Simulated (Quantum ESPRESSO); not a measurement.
# Spin susceptibility and fixed-moment field of bcc chromium from an Arrott plot

## What is wanted

A group that uses chromium in a magnetic stack or a precision part may need to know how much uniform spin moment a field induces in it, and whether one simple law still holds when the moment is large, as it might be beside a strong ferromagnet. This memo obtains the Landau coefficients of body-centred cubic Cr from five computed moments, derives the spin susceptibility, and tests the law on a sixth moment kept out of the fit. All moments and energies are for the cubic cell of two atoms.

## The model

Reversing time reverses the moment $M$ and leaves the energy unchanged, so the energy is even in $M$:

$$E=\tfrac12AM^2+\tfrac14BM^4+\tfrac16CM^6+\dots$$

The field that holds the moment is $h=dE/dM$. Raising $M$ by $dM$ moves $dM/2$ electrons from the spin-down to the spin-up Fermi level, so $h$ is half the difference of the two levels. The approximation is to stop at $M^4$. Division by $M$ then gives the Arrott form, a straight line in $X=M^2$:

$$Y=\frac hM=A+BX.$$

A negative $A$ would mean a spontaneous uniform moment. A positive $A$ means that the unpolarised state resists uniform polarisation, with $dM/dh=1/A$ at small $M$. It does not exclude antiferromagnetic order, which real chromium has, as a spin-density wave, up to somewhat above room temperature. The result therefore describes the uniform response of the state without that order.

## Data and fit

The fields and energies were computed with density-functional theory (PBE) without spin-orbit coupling, at fixed cell and positions. The levels were filled with a Fermi–Dirac smearing of 0.1 eV. Every energy $E$ in this memo is therefore a free energy, with the electronic entropy term included, and $h$ is its slope at that width; neither is the value for zero smearing. The starting structure was taken from the Materials Project.

| quantity | symbol | value | unit | origin |
| --- | --- | --- | --- | --- |
| withheld moment a cell | $M^*$ | 0.9 | μB | setting of the series |
| moment of the last fitted row | $M_l$ | 0.75 | μB | setting of the series |
| energy there, less that without spin polarisation | $E_l$ | 110.27 | meV | computed [1] |

[1] Computed: Quantum ESPRESSO 7.5, DFT, PBE, plane waves with GBRV 1.5 PBE potentials, no spin-orbit coupling.

Constants: $\mu_B$ = 9.2740×10⁻²⁴ J/T; $e$ = 1.6022×10⁻¹⁹ C.

In the next table $u$ and $w$ are $X$ and $Y$ less their means.

Fitted rows; u = X less its mean, w = Y less its mean; the sums of the last two columns are S_xx and S_xy (computed: Quantum ESPRESSO 7.5, DFT, PBE, plane waves with GBRV 1.5 PBE potentials, no spin-orbit coupling):

| M (μB) | h (meV/μB) | X (μB²) | Y (meV/μB²) | u | w | u² | u·w |
| --- | --- | --- | --- | --- | --- | --- | --- |
| 0.150 | 62.2 | 0.0225 | 414.7 | −0.22500 | 19.52 | 0.05063 | −4.392 |
| 0.300 | 120.6 | 0.0900 | 402.0 | −0.15750 | 6.82 | 0.02481 | −1.074 |
| 0.450 | 175.6 | 0.2025 | 390.2 | −0.04500 | −4.98 | 0.00202 | 0.224 |
| 0.600 | 232.2 | 0.3600 | 387.0 | 0.11250 | −8.18 | 0.01266 | −0.920 |
| 0.750 | 286.5 | 0.5625 | 382.0 | 0.31500 | −13.18 | 0.09923 | −4.152 |
| sum |  | 1.2375 | 1975.9 |  |  | 0.18935 | −10.314 |
| mean |  | 0.24750 | 395.18 |  |  |  |  |

The least-squares slope and intercept are

$$B=\frac{S_{xy}}{S_{xx}}=\frac{-10.314}{0.18935}=-54.47\ \text{meV}/\mu_B^4,$$

$$A=\bar Y-B\bar X=395.18+54.47\times0.24750=408.66\ \text{meV}/\mu_B^2.$$

$A$ is positive, so there is no tendency to a small spontaneous uniform moment. $B$ is negative, so the metal becomes easier to polarise as the moment grows.

Residuals of the line, Y less (intercept + slope × X) (arithmetic):

| X | Y | line | residual |
| --- | --- | --- | --- |
| 0.0225 | 414.7 | 407.43 | 7.27 |
| 0.0900 | 402.0 | 403.76 | −1.76 |
| 0.2025 | 390.2 | 397.63 | −7.43 |
| 0.3600 | 387.0 | 389.05 | −2.05 |
| 0.5625 | 382.0 | 378.02 | 3.98 |

Squaring the residuals, adding them, dividing by $5-2=3$ and taking the root gives a scatter $s=6.6$ meV/$\mu_B^2$. The residuals are not random: both ends lie above the line and the middle lies below it.

## Susceptibility

Since $h=\mu_B\mathcal B$, with $\mathcal B$ the induction, the small-moment susceptibility at this smearing width is

$$\chi=\frac{dM}{d\mathcal B}=\frac{\mu_B}{A}=\frac{9.2740\times10^{-24}}{1.6022\times10^{-19}}\times\frac{10^3}{408.66}=1.42\times10^{-4}\ \mu_B/\text{T per cell}.$$

Here division by $e$ turns joules into electronvolts, and $10^3$ turns these into meV.

## Prediction for the withheld moment

With $X^*=0.9000^2=0.8100\ \mu_B^2$,

$$h^*=M^*(A+BX^*)=0.9000\,(408.66-54.47\times0.8100)=328\ \text{meV}/\mu_B.$$

As an induction this is

$$\mathcal B^*=\frac{328\times10^{-3}\times1.6022\times10^{-19}}{9.2740\times10^{-24}}=5670\ \text{T},$$

which is a device of the calculation and not a field for a laboratory.

Integrating $h$ from the last fitted moment $M_l$ gives the energy above the unpolarised state:

$$E^*=E_l+\frac A2\left(X^*-M_l^2\right)+\frac B4\left(X^{*2}-M_l^4\right)$$

$$E^*=110.27+50.57-4.626=156.2\ \text{meV}.$$

The standard error of $Y$ at the withheld moment is

$$\sigma_{\rm pred}=s\sqrt{1+\frac1n+\frac{(X^*-\bar X)^2}{S_{xx}}}=6.6\sqrt{1+\frac15+1.671}=11\ \text{meV}/\mu_B^2,$$

or about 10 meV/$\mu_B$ in $h^*$. This formula assumes random residuals, so here it is only a guide.

| quantity | by hand | reference | unit | hand value less reference |
| --- | --- | --- | --- | --- |
| holding field at the withheld moment | 328 | 328 (a) | meV/μB | 0 (+0.0 %) |
| energy there, less that without spin polarisation | 156.2 | 156.5 (a) | meV | −0.30 |

(a) Full calculation of the withheld moment, by Quantum ESPRESSO 7.5, DFT, PBE, plane waves with GBRV 1.5 PBE potentials, no spin-orbit coupling.

The reference is a full calculation at the withheld moment, at the same level as the fitted rows. It tests the Landau form, not PBE, the smearing or the choice of cell, all of which it shares with them. The fields agree to the digits printed.

The energy test is narrower than it looks, because 110.27 meV of the answer was put in. The law supplies only the remaining 46 meV, and misses by 0.30 meV. Most of this can be traced: at $M_l$ the line lies about 3 meV/$\mu_B$ below the computed field, and the gap closes by $M^*$. Half that gap times the step of 0.15 $\mu_B$ is about 0.2 meV, with the right sign.

## How far the line can be trusted

Further members of the series, neither fitted nor withheld (far from the free moment, or at it) (computed: Quantum ESPRESSO 7.5, DFT, PBE, plane waves with GBRV 1.5 PBE potentials, no spin-orbit coupling):

| M (μB) | h (meV/μB) |
| --- | --- |
| 1.050 | 358.0 |
| 1.200 | 380.3 |

Carried on to these two moments, the line lies above both computed fields. The computed curve is thus above the line at 0.750 $\mu_B$, meets it at 0.900 $\mu_B$ and falls below it afterwards. The exact hit in the field is a crossing, and owes something to the choice of moment. A positive $M^6$ term would describe the bow in the fitted rows, but would lift the curve beyond them, where it in fact drops. Adding that one term to the fit would not make extrapolation safe.

## The number to use, and its doubt

For small fields, the calculation gives $\chi\approx1.4\times10^{-4}\ \mu_B$/T per cell: 10 T induces about $1.4\times10^{-3}\ \mu_B$. Use this as a rough figure for the spin part, probably on the high side, and not as good to its last digit. The fit alone probably makes $\chi$ a few per cent too large, since the lowest row has $Y=414.7$ meV/$\mu_B^2$, already above $A$, and $Y$ is still rising towards $M=0$. The smearing comes on top of that. A Fermi–Dirac width of 0.1 eV means electrons far hotter than room temperature. Chromium's Fermi level lies in a valley of the density of states, so such a width brings in the denser states on the valley's sides and tends to raise $\chi$ further. All rows share one width, so the size of this error is not known here, and the few per cent do not cover it.

The functional adds an error of its own, which a test at the same level cannot show; any relative error in $A$ passes in full to $\chi\propto1/A$. The fixed cell also has a markedly larger volume than that of real chromium; this narrows the d bands and again tends to make $\chi$ too large, by an amount that a series at one volume cannot give. A measured susceptibility also contains an orbital part, which is substantial in chromium and absent here, so $\chi$ should not be used as the total. Spin fluctuations are left out too.

## What would do better

For $\chi$, the need is for more moments below 0.3 $\mu_B$, in a cell of the measured size, with a denser k mesh and several smearing widths below the present 0.1 eV, so that the trend towards zero width can be followed; at the lowest moment the two Fermi levels are only about 0.12 eV apart. For large moments, interpolation in the computed fields is safer than a longer Landau series. For the total response, the orbital part must be calculated, or the susceptibility measured above the ordering temperature. The ordered phase needs a calculation of its own.

## What the hit says of chromium

From one fitted row to the next, each step of 0.150 $\mu_B$ costs a nearly constant 54 to 58 meV/$\mu_B$ of extra field. The next three steps cost about 42, 30 and 22 meV/$\mu_B$. Chromium therefore resists a uniform moment almost linearly at first, then softens quickly, though the field is still rising at 1.200 $\mu_B$ and no metamagnetic step has been reached.

The likely reason lies in the band structure. The Fermi level of bcc chromium sits in a valley of the density of states, where few states are available and moving electrons from one spin to the other is costly. At 0.900 $\mu_B$ the spin Fermi levels are about 0.66 eV apart, and the exchange splitting of the bands adds to the shift; together they are probably enough to begin climbing the valley's sides, where the transfer is cheaper. This explanation is argued from the known shape of the bands; the density of states itself is not used here. The straight line succeeds at the withheld moment because the computed curve crosses it there, not because two coefficients describe both the stiff start and the later softening.

Wall times in the study that this comes from, which may hold more runs than are used here (Quantum ESPRESSO, whole script, PBE, spin-polarised, Cr, 2 atoms, k-mesh 10×10×10, cutoff 544.2 eV): 10 runs, 21 to 30 s each, on 2 MPI ranks of Arm Neoverse V1, shared host.
